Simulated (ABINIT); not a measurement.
**Quasiparticle gap of PbS (R3m) in ABINIT**

Aim: the G0W0 gap of PbS (R3m) on LDA, step by step.

Main program and level: ABINIT 10.8.3; LDA and many-body steps on it, plane waves.

## 1. The structure

It takes space group R3m (No. 160, trigonal). Conventional cell: a = 4.225 Å, b = 4.225 Å, c = 10.356 Å, α = 90.00°, β = 90.00°, γ = 120.00°. Nearest to Pb lie 6 S at 2.96 to 3.02 Å. Nearest to S lie 6 Pb at 2.96 to 3.02 Å. Farther neighbours and most contacts between anions are not listed.

The cell and positions are those that the Materials Project relaxed with its own functionals (PBE, PBE+U or r2SCAN), kept fixed. This is not the form that PbS usually takes at ambient conditions. Spin-orbit coupling is left out unless a step names it.

## 2. Ground state

This step: ABINIT 10.8.3; DFT, LDA, plane waves, norm-conserving pseudopotentials.

The ground-state density comes first.

Contents of run.abi:

```
acell 3*1.0 Angstrom
rprim 
  2.112661705785 1.219745804520 3.451916251808
  -2.112661705785 1.219745804520 3.451916251808
  0.000000000000 -2.439491609106 3.451916251784
ntypat 2
znucl 82 16
natom 2
typat 1 2
xred 
  0.980565780000 0.980565780000 0.980565780000
  0.475035550000 0.475035550000 0.475035550000
pp_dirpath "pseudos"
pseudos "Pb.upf, S.upf"
ecut 32
ngkpt 6 6 6
nshiftk 1
shiftk 0 0 0
kptopt 1
chksymbreak 0
nband 19
occopt 1
tolvrs 1e-10
nstep 60
prtwf 0
optforces 0
optstress 0
indata_prefix "in"
outdata_prefix "out"
tmpdata_prefix "tmp"
```

Run with:

```sh
OMP_NUM_THREADS=1 mpirun -n 4 abinit run.abi > log
```

Numbers of over 12 decimals in the logs are rounded to 6 here.

Output:

```text
.Version 10.8.3 of ABINIT. v10.8.2 released Aug 2026.

 Symmetries : space group R3 m (#160); Bravais hR (rhombohedral)
================================================================================
 Values of the parameters that define the memory need of the present run
     intxc =       0    ionmov =       0      iscf =       7    lmnmax =       6
     lnmax =       6     mgfft =      45  mpssoang =       3    mqgrid =    3001
     natom =       2  nloc_mem =       1    nspden =       1   nspinor =       1
    nsppol =       1      nsym =       6    n1xccc =    2501    ntypat =       2
    occopt =       1   xclevel =       1
-    mband =          19        mffmem =           1         mkmem =           8
       mpw =        3136          nfft =       91125          nkpt =          32
================================================================================
  Rough estimation (10% accuracy) of disk space for files :
================================================================================

--------------------------------------------------------------------------------
------------- Echo of variables that govern the present computation ------------
--------------------------------------------------------------------------------
 -outvars: echo values of preprocessed input variables --------
            acell      1.8897261259E+00  1.8897261259E+00  1.8897261259E+00 Bohr

      chksymbreak           0
             ecut      3.20000000E+01 Hartree
-          fftalg         312

              ixc       -1012
              kpt      0.00000000E+00  0.00000000E+00  0.00000000E+00
                       1.66666667E-01  0.00000000E+00  0.00000000E+00
                       3.33333333E-01  0.00000000E+00  0.00000000E+00
                       5.00000000E-01  0.00000000E+00  0.00000000E+00
                       1.66666667E-01  1.66666667E-01  0.00000000E+00
                       3.33333333E-01  1.66666667E-01  0.00000000E+00
                       5.00000000E-01  1.66666667E-01  0.00000000E+00
                      -3.33333333E-01  1.66666667E-01  0.00000000E+00
                      -1.66666667E-01  1.66666667E-01  0.00000000E+00
   [... 21 further rows ...]
                      -3.33333333E-01  5.00000000E-01  3.33333333E-01
                       5.00000000E-01  5.00000000E-01  5.00000000E-01
         kptrlatt        6    0    0      0    6    0      0    0    6
          kptrlen      4.79082242E+01
P           mkmem           8
            natom           2
            nband          19
            ngfft          45      45      45
             nkpt          32
            nstep          60
             nsym           6
           ntypat           2
              occ      2.000000  2.000000  2.000000  2.000000  2.000000  2.000000
                       2.000000  2.000000  2.000000  2.000000  2.000000  2.000000
                       2.000000  2.000000  0.000000  0.000000  0.000000  0.000000
                       0.000000
        optforces           0
        optstress           0
            prtwf           0
            rprim      2.1126617058E+00  1.2197458045E+00  3.4519162518E+00
[...]
spgroup         160

           tolvrs      1.00000000E-10

             xred      9.8056578000E-01  9.8056578000E-01  9.8056578000E-01
[...]
znucl       82.00000   16.00000

================================================================================

 chkinp: Checking input parameters for consistency.

================================================================================
== DATASET  1 ==================================================================
-   mpi_nproc: 4, omp_nthreads: 1 (-1 if OMP is not activated)

--- !DatasetInfo
iteration_state: {dtset: 1, }
dimensions: {natom: 2, nkpt: 32, mband: 19, nsppol: 1, nspinor: 1, nspden: 1, mpw: 3136, }
cutoff_energies: {ecut:  32.0, pawecutdg:  -1.0, }
electrons: {nelect:   2.80000000E+01, charge:   0.00000000E+00, occopt:   1.00000000E+00, tsmear:   1.00000000E-02, }

 Real(R)+Recip(G) space primitive vectors, cartesian coordinates (Bohr,Bohr^-1):
 R(1)=  3.9923520  2.3049855  6.5231763  G(1)=  0.1252395  0.0723070  0.0510999
 R(2)= -3.9923520  2.3049855  6.5231763  G(2)= -0.1252395  0.0723070  0.0510999
 R(3)=  0.0000000 -4.6099710  6.5231763  G(3)=  0.0000000 -0.1446141  0.0510999
 Unit cell volume ucvol=  3.6016988E+02 bohr^3
 Angles (23,13,12)=  5.99750259E+01  5.99750259E+01  5.99750259E+01 degrees

 getcut: wavevector=  0.0000  0.0000  0.0000  ngfft=  45  45  45
         ecut(hartree)=     32.000   => boxcut(ratio)=   2.16317

--- Pseudopotential description ------------------------------------------------
- Pb Generated using ONCVPSP code by D. R. Hamann
- 82.00000  22.00000  180309                  znucl, zion, pspdat
12 -1012 2 -1 1638                            pspcod,pspxc,lmax,lloc,mmax
     nproj     2     2     2
  pspatm : epsatm=   27.30978712
         --- l  ekb(1:nproj) -->
[...]
pspatm: atomic psp has been read  and splines computed

- S Generated using ONCVPSP code by D. R. Hamann
- 16.00000   6.00000  180309                  znucl, zion, pspdat
12 -1012 2 -1 1132                            pspcod,pspxc,lmax,lloc,mmax
     nproj     2     2     2
  pspatm : epsatm=    8.64647033
         --- l  ekb(1:nproj) -->
[...]
pspatm: atomic psp has been read  and splines computed

   1.00677521E+03                                ecore*ucvol(ha*bohr**3)
--------------------------------------------------------------------------------

_setup2: Arith. and geom. avg. npw (full set) are    3112.681    3112.658

================================================================================

--- !BeginCycle
iteration_state: {dtset: 1, }
solver: {iscf: 7, nstep: 60, nline: 4, wfoptalg: 0, }
tolerances: {tolvrs: 1.00E-10, }

     iter   Etot(hartree)      deltaE(h)  residm     vres2
 ETOT  1  -220.66236600261    -2.207E+02 1.067E-01 2.529E+02
 ETOT  2  -220.79484325081    -1.325E-01 1.755E-02 7.914E+01
 ETOT  3  -220.80636589339    -1.152E-02 4.765E-03 5.572E-01
 ETOT  4  -220.80639863197    -3.274E-05 3.176E-03 1.220E-01
 ETOT  5  -220.80642097831    -2.235E-05 1.605E-03 2.351E-03
 ETOT  6  -220.80642150466    -5.264E-07 9.001E-04 8.564E-05
 ETOT  7  -220.80642151456    -9.905E-09 4.759E-04 1.096E-05
 ETOT  8  -220.80642151640    -1.840E-09 2.284E-04 1.542E-07
 ETOT  9  -220.80642151642    -1.930E-11 1.101E-04 1.350E-08
 ETOT 10  -220.80642151642    -2.842E-13 1.205E-04 9.614E-11

 At SCF step   10       vres2   =  9.61E-11 < tolvrs=  1.00E-10 =>converged.

--- !ResultsGS
iteration_state: {dtset: 1, }
comment   : Summary of ground state results
lattice_vectors:
- [  3.9923520,   2.3049855,   6.5231763, ]
- [ -3.9923520,   2.3049855,   6.5231763, ]
- [  0.0000000,  -4.6099710,   6.5231763, ]
lattice_lengths: [   7.98772,    7.98772,    7.98772, ]
lattice_angles: [ 59.975,  59.975,  59.975, ] # degrees, (23, 13, 12)
lattice_volume:   3.6016988E+02
convergence: {deltae: -2.842E-13, res2:  9.614E-11, residm:  1.205E-04, diffor:  0.000E+00, }
etotal    :  -2.20806422E+02
entropy   :   0.00000000E+00
fermie    :   2.36618402E-01
cartesian_stress_tensor: null
pressure_GPa: null
xred      :
- [  9.8057E-01,   9.8057E-01,   9.8057E-01, Pb]
- [  4.7504E-01,   4.7504E-01,   4.7504E-01,  S]
cartesian_forces: null
force_length_stats: {min: null, max: null, mean: null, }

 Integrated electronic density in atomic spheres:
 ------------------------------------------------
 Atom  Sphere_radius  Integrated_density
    1        2.00000         17.99269591
    2        2.00000          3.83133527
================================================================================

 ----iterations are completed or convergence reached----

 Mean square residual over all n,k,spin=   65.282E-08; max=  12.055E-05
 reduced coordinates (array xred) for    2 atoms
       0.980565780000      0.980565780000      0.980565780000
       0.475035550000      0.475035550000      0.475035550000
 rms dE/dt=  0.0000E+00; max dE/dt=  0.0000E+00; dE/dt below (all hartree)
    1       0.000000000000      0.000000000000      0.000000000000
    2       0.000000000000      0.000000000000      0.000000000000

 cartesian coordinates (angstrom) at end:
    1     -0.000000    -6.472e-11    10.154493
    2      0.000000    -3.135e-11     4.919349
 length scales=  1.889726125908  1.889726125908  1.889726125908 bohr
              =  1.000000000000  1.000000000000  1.000000000000 angstroms
 prteigrs : about to open file out_EIG
 Fermi (or HOMO) energy (hartree) =   0.23662   Average Vxc (hartree)=  -0.37679
 Eigenvalues (hartree) for nkpt=  32  k points:
 kpt#   1, nband= 19, wtk=  0.00463, kpt=  0.0000  0.0000  0.0000 (reduced coord)
  -4.89718   -2.74943   -2.74943   -2.74943   -0.37509   -0.37509   -0.37509   -0.37478
  -0.37478   -0.25324    0.01172    0.16330    0.16330    0.16343    0.42096    0.42185
   0.42185    0.48477    0.48512
 prteigrs : prtvol=0 or 1, do not print more k-points.

--- !EnergyTerms
iteration_state     : {dtset: 1, }
comment             : Components of total free energy in Hartree
kinetic             :  6.26708288827933E+01
hartree             :  6.52524641291294E+01
xc                  : -3.68373935874493E+01
Ewald energy        : -1.18273651602398E+02
psp_core            :  2.79527870815914E+00
local_psp           : -2.11416245464471E+02
non_local_psp       :  1.50022974178127E+01
total_energy        : -2.20806421516423E+02
total_energy_eV     : -6.00844882147628E+03
band_energy         : -2.96790941667836E+01

== END DATASET(S) ==============================================================
================================================================================

 -outvars: echo values of variables after computation  --------
           etotal     -2.2080642152E+02
            nband          19
             nkpt          32
          spgroup         160
 [... the other variables as echoed above ...]

 Calculation completed.
```

The job ended after 23 s (4 MPI ranks of Arm Neoverse V1, shared host; peak memory 0.33 GiB).

This step gave:

```
total energy               : -6008.4488 eV
gap                        : 0.3282 eV
k of the valence top       : 0.5, 0, 0
k of the conduction bottom : 0.5, 0, 0
least direct gap           : 0.3282 eV
```

The gap is direct, at (0.500, 0.000, 0.000).

[end of part 1 of 3]

[Paths, hosts, dates, memory and timing lines, banners, echoed tables and standing remarks are left out of the program output.]

[Logs are printed without paths, hosts, clocks, repeated set-up lines and the standing remarks that a program may print on its own settings, such as how far it seeks lower states.]

[Runs of the session that timed out or met a known fault of the program may be left out.]

[Hosts, paths, dates, database ids (printed as entryN), source tags and the programs' standing remarks are cut or masked in the printed files.]

[G0W0 gaps are taken among the corrected bands and points alone; a level outside them can change the order at an edge.]

[Where the unnamed code stands beside ABINIT at settings called matched, ABINIT's density can come from a denser mesh and the files from another edition; pairs whose starting gaps differed by over 0.03 eV were left out, so agreement reads better than it is.]
